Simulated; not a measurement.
# MnCl2 (Scacchite): which magnetic order is lowest, part 2 of 2

Does MnCl2 (Scacchite) prefer parallel or opposed moments?

Plane-wave spin-polarised DFT; first run at PBEsol with U = 4 eV on Mn d; each input names its own settings.

So far. Step 4 (Run 3 (antiferro q=(1/2,1/2,1/2) +−)): The run ends antiferromagnetic, with moments up to 4.51 μB, 0.226 meV an atom below the first run in free energy. Step 5 (Start 4: antiferro q=(0,0,1/2) +−): The run ends antiferromagnetic, with moments up to 4.51 μB, 0.549 meV an atom below the first run in free energy.

The database entry behind the starting cell has ideal inner coordinates that were not refined, so it need not match the best structure at ambient conditions.

In doubt: couplings from runs with rigid moments are approximate, which bears on exchange couplings and what follows from them.

## 6. Run 5 (antiferro q=(0,1/2,1/2) +−)

Level of this step: PBEsol with U = 4 eV on Mn d; plane-wave spin-polarised DFT, collinear, default PAW files, self-consistent single point.

An open shell under U can end in several orbital states, so this order is run again from the occupation matrices of the lowest run so far.

input.yaml

```yaml
crystal:
  lattice:
    - [1.843, 1.0640565461, 5.8233333333]
    - [-3.686, 2.1281130922, 11.6466666666]
    - [-1.843, -1.0640565461, 11.6466666666]
  atoms:
    - { symbol: Mn, position: [0.0, 0.0, 0.0], spin: 4.5 }
    - { symbol: Mn, position: [0.0, 0.5, 0.0], spin: -4.5 }
    - { symbol: Cl, position: [0.25, 0.0, 0.25] }
    - { symbol: Cl, position: [0.25, 0.5, 0.25] }
    - { symbol: Cl, position: [0.75, 0.0, 0.75] }
    - { symbol: Cl, position: [0.75, 0.5, 0.75] }
magnetization:
  spin_polarized: true
kpoints:
  mp_grid: { grid: [8, 4, 8] }
hamiltonian:
  xc: pbesol
  hubbard:
    occupation_matrices:
      a0_more:
        matrix:
          - [0.998, 0.0, -0.0001, 0.0001, 0.0]
          - [0.0, 0.9968, 0.0, 0.0, 0.0005]
          - [-0.0001, 0.0, 0.9971, 0.0005, 0.0]
          - [0.0001, 0.0, 0.0005, 0.9977, 0.0]
          - [0.0, 0.0005, 0.0, 0.0, 0.9978]
      a0_less:
        matrix:
          - [0.0193, 0.0, 0.0004, -0.0002, 0.0]
          - [0.0, 0.0656, 0.0, 0.0, -0.0337]
          - [0.0004, 0.0, 0.064, -0.0335, 0.0]
          - [-0.0002, 0.0, -0.0335, 0.0454, 0.0]
          - [0.0, -0.0337, 0.0, 0.0, 0.0454]
    sites:
      - { site: 0, l: d, u_eff: 4.0, starting_ns: [{ spin: up, occupation_matrix: a0_more }, { spin: down, occupation_matrix: a0_less }] }
      - { site: 1, l: d, u_eff: 4.0, starting_ns: [{ spin: up, occupation_matrix: a0_less }, { spin: down, occupation_matrix: a0_more }] }
scf:
  occupations: { method: fermi_dirac, width: 0.05 }
  lower_state_search: "off"
checkpoint:
  write: ground.run
  compress: false
  write_wavefunctions: false
  write_every: 100000
```

Started as:

```
$ dft run input.yaml --threads 2 --pin off --max-ram 5120MiB --backend cpu --events-out ev --progress --plain --runs-dir out
```

Numbers of over 12 decimals in the logs are rounded to 6 here.

What it wrote:

```text
[...]
Crystal: 6 atoms, lattice volume = 137.039 Å³
Basis set: ecut = 420 eV, 2679 PW (Γ)
Bands: 41, of which v1, the nominal top of the filled ones, is band 29 counted from 1 (28 counted from 0)
Symmetry: 2 space group operations
k-points: 132 of 256
[...]
Starting moments: Σ|m| = 9 μB on 2 of 6 sites
[...]
Free energy (F): -11985.395272 eV
[...]
Internal energy: -11985.395272 eV  (E = F + TS)
E sigma→0 (E₀):  -11985.395272 eV
Fermi energy:    6.005214 eV
[...]
--- Specified on-site occupations, and those of the state reported ---
  electrons in the specified blocks: 10.4542 specified, 10.4561 found
[...]
Occupation matrices written to <dir>
[key lines of the parts left out:]
SCF converged after 11 iterations
Magnetization: 0.0000 μB (29.0000 up, 29.0000 down)
```

Wall time 31 s (2 threads of Arm Neoverse V1, shared host); peak memory 1.4 GiB; 60 s of CPU time.

The run ends antiferromagnetic, with moments up to 4.51 μB, 0.437 meV an atom below the first run in free energy.

It ends on the same state as the earlier run of this order.

## 7. Order 6, typed as antiferro q=(1/2,1/2,1/2) +−

The same order again, its shells started from the orbital state of the lowest run.

input.yaml, the sections that differ from step 6:

```yaml
crystal:
  lattice:
    - [3.686, 2.1281130922, 11.6466666666]
    - [0.0, 2.1281130922, 11.6466666666]
    - [1.843, -1.0640565461, 11.6466666666]
  atoms:
    - { symbol: Mn, position: [0.0, 0.0, 0.0], spin: 4.5 }
    - { symbol: Mn, position: [0.5, 0.0, 0.0], spin: -4.5 }
    - { symbol: Cl, position: [0.875, 0.25, 0.25] }
    - { symbol: Cl, position: [0.375, 0.25, 0.25] }
    - { symbol: Cl, position: [0.625, 0.75, 0.75] }
    - { symbol: Cl, position: [0.125, 0.75, 0.75] }
kpoints:
  mp_grid: { grid: [4, 8, 8] }
# magnetization, hamiltonian, scf, checkpoint: as in step 6
```

What it wrote:

```text
[...]
Crystal: 6 atoms, lattice volume = 137.039 Å³
Basis set: ecut = 420 eV, 2679 PW (Γ)
Bands: 41, of which v1, the nominal top of the filled ones, is band 29 counted from 1 (28 counted from 0)
Symmetry: 4 space group operations
k-points: 78 of 256
[...]
Starting moments: Σ|m| = 9 μB on 2 of 6 sites
[...]
Free energy (F): -11985.394005 eV
[...]
Internal energy: -11985.394005 eV  (E = F + TS)
E sigma→0 (E₀):  -11985.394005 eV
Fermi energy:    5.919346 eV
[...]
--- Specified on-site occupations, and those of the state reported ---
  electrons in the specified blocks: 10.4542 specified, 10.4557 found
[...]
Occupation matrices written to <dir>
[key lines of the parts left out:]
SCF converged after 13 iterations
Magnetization: 0.0000 μB (29.0000 up, 29.0000 down)
```

The job ended after 28 s (2 threads; peak memory 1.3 GiB; 49 s of CPU time).

The run ends antiferromagnetic, with moments up to 4.51 μB, 0.226 meV an atom below the first run in free energy.

It ends on the same state as the earlier run of this order.

## 8. Run 7 (ferro +)

An open shell under U can end in several orbital states, so this order is run again from the occupation matrices of the lowest run so far.

input.yaml

```yaml
crystal:
  lattice:
    - [1.843, 1.0640565461, 5.8233333333]
    - [-1.843, 1.0640565461, 5.8233333333]
    - [0.0, -2.1281130922, 5.8233333333]
  atoms:
    - { symbol: Mn, position: [0.0, 0.0, 0.0], spin: 4.5 }
    - { symbol: Cl, position: [0.25, 0.25, 0.25] }
    - { symbol: Cl, position: [0.75, 0.75, 0.75] }
magnetization:
  spin_polarized: true
kpoints:
  mp_grid: { grid: [8, 8, 8] }
hamiltonian:
  xc: pbesol
  hubbard:
    occupation_matrices:
      a0_more:
        matrix:
          - [0.998, 0.0, -0.0001, 0.0001, 0.0]
          - [0.0, 0.9968, 0.0, 0.0, 0.0005]
          - [-0.0001, 0.0, 0.9971, 0.0005, 0.0]
          - [0.0001, 0.0, 0.0005, 0.9977, 0.0]
          - [0.0, 0.0005, 0.0, 0.0, 0.9978]
      a0_less:
        matrix:
          - [0.0193, 0.0, 0.0004, -0.0002, 0.0]
          - [0.0, 0.0656, 0.0, 0.0, -0.0337]
          - [0.0004, 0.0, 0.064, -0.0335, 0.0]
          - [-0.0002, 0.0, -0.0335, 0.0454, 0.0]
          - [0.0, -0.0337, 0.0, 0.0, 0.0454]
    sites:
      - { site: 0, l: d, u_eff: 4.0, starting_ns: [{ spin: up, occupation_matrix: a0_more }, { spin: down, occupation_matrix: a0_less }] }
scf:
  occupations: { method: fermi_dirac, width: 0.05 }
  lower_state_search: "off"
checkpoint:
  write: ground.run
  compress: false
  write_wavefunctions: false
  write_every: 100000
```

What it wrote:

```text
[...]
Crystal: 3 atoms, lattice volume = 68.519 Å³
Basis set: ecut = 420 eV, 1333 PW (Γ), FFT grids on a1−a3, a2−a3, a3
Bands: 21, of which v1, the nominal top of the filled ones, is band 15 counted from 1 (14 counted from 0)
Symmetry: 4 space group operations
k-points: 150 of 512
[...]
Starting moments: Σ|m| = 4.5 μB on 1 of 3 sites
[...]
Per-site moments (μB) at R_I (Å): [(4.512443, 1.063604), (0.059016, 1.063604), (0.059016, 1.063604)]
Free energy (F): -5992.696325 eV
[...]
Internal energy: -5992.696325 eV  (E = F + TS)
E sigma→0 (E₀):  -5992.696325 eV
Fermi energy:    5.923262 eV
[...]
--- Specified on-site occupations, and those of the state reported ---
  electrons in the specified blocks: 5.2271 specified, 5.2275 found
[...]
Occupation matrices written to <dir>
[key lines of the parts left out:]
SCF converged after 12 iterations
Magnetization: 5.0000 μB (17.0000 up, 12.0000 down)
```

The job ended after 19 s (2 threads; peak memory 0.62 GiB; 37 s of CPU time).

The run ends ferromagnetic, with moments up to 4.51 μB.

It ends on the same state as the earlier run of this order.

## 9. Ranking

Lowest of the starts tried; no proof of the ground state. Ranking, by row:

| typed order | final state | order kept | energy over the lowest (meV an atom) | energy (meV a magnetic atom) | largest moment (μB) | net moment (μB a cell) | atoms |
| --- | --- | --- | --- | --- | --- | --- | --- |
| antiferro q=(0,0,1/2) +- | antiferromagnetic | yes | 0 | 0 | 4.506 | 0 | 6 |
| antiferro q=(0,1/2,1/2) +- | antiferromagnetic | yes | 0.112 | 0.335 | 4.507 | 0 | 6 |
| antiferro q=(1/2,1/2,1/2) +- | antiferromagnetic | yes | 0.323 | 0.969 | 4.512 | 0 | 6 |
| ferro + | ferromagnetic | yes | 0.549 | 1.646 | 4.512 | 5 | 3 |

## 10. Against a Heisenberg model

Couplings from a run on the lowest state (rigid moments), the nearest shells, then any above a tenth of the largest J:

| pair | distance (Å) | mean J (meV) | range within the shell (meV) |
| --- | --- | --- | --- |
| Mn–Mn | 3.69 | -0.538 | 0.035 |
| Mn–Mn | 6.20 | -0.00684 | 0 |
| Mn–Mn | 6.38 | -0.0177 | 0 |
| Mn–Mn | 7.21 | -0.0424 | 0 |
| Mn–Mn | 7.37 | -0.0628 | 0 |
| Mn–Mn | 8.10 | -0.0120 | 0 |
| Mn–Mn | 9.63 | -3.3e-4 | 0 |
| Mn–Mn | 9.75 | -1.8e-4 | 0 |

With E = −Σ J e·e over ordered pairs, summed pair by pair out to 11.06 Å, the orders cost (meV a magnetic atom):

| typed order | self-consistent | from the couplings |
| --- | --- | --- |
| antiferro q=(0,0,1/2) +- | 0.0 | 0.0 |
| antiferro q=(0,1/2,1/2) +- | 0.3 | 0.5 |
| antiferro q=(1/2,1/2,1/2) +- | 1.0 | 4.3 |
| ferro + | 1.6 | 5.2 |

## 11. What came out

```
lowest state found                : antiferromagnetic (typed antiferro q=(0,0,1/2) +−)
largest site moment in that state : 4.51 μB
net moment a cell in that state   : 0 μB
next state                        : antiferromagnetic, 0.335 meV a magnetic atom higher
```

Of the runs that finished, the antiferromagnetic state from the start «antiferro q=(0,0,1/2) +−» lies lowest, with moments up to 4.51 μB, 0.34 meV a magnetic atom below the next, another antiferromagnetic state. The two lowest states lie so close that the mesh, the functional or spin–orbit coupling could swap them. The moments on Mn change by no more than 1 % between the orders, so they keep their size. A coupling run on the lowest state with moments reads a negative rotation (-1.3 meV a cell at q = (0.00, 0.30, 0.40) of its cell, a point of a coarse mesh), so another order, collinear or not, may lie lower; for orders in the ranking the self-consistent energies outweigh this reading. The couplings rank the orders as the self-consistent runs do, but miss their sizes by more than the largest.

To bear in mind: Only 4 distinct end states were reached, which is no proof of the ground state: further patterns and wavevectors are not in the ranking. The cell is a database entry; whether it is the phase that this substance takes at low temperature was not checked, so the results belong to this structure alone. The program's own search for lower states was off in the run that this rests on.

[Logs and program files are shortened in this print: banners, set-up blocks, solver, clock and traceback lines can be left out without a mark of their own.]

[Logs are printed without paths, hosts, clocks, repeated set-up lines and the standing remarks that a program may print on its own settings, such as how far it seeks lower states.]

[Hosts, paths, dates, database ids (printed as entryN), source tags and the programs' standing remarks are cut or masked in the printed files.]

[Where a cell is said to come from a database of computed structures, the database is the Materials Project.]
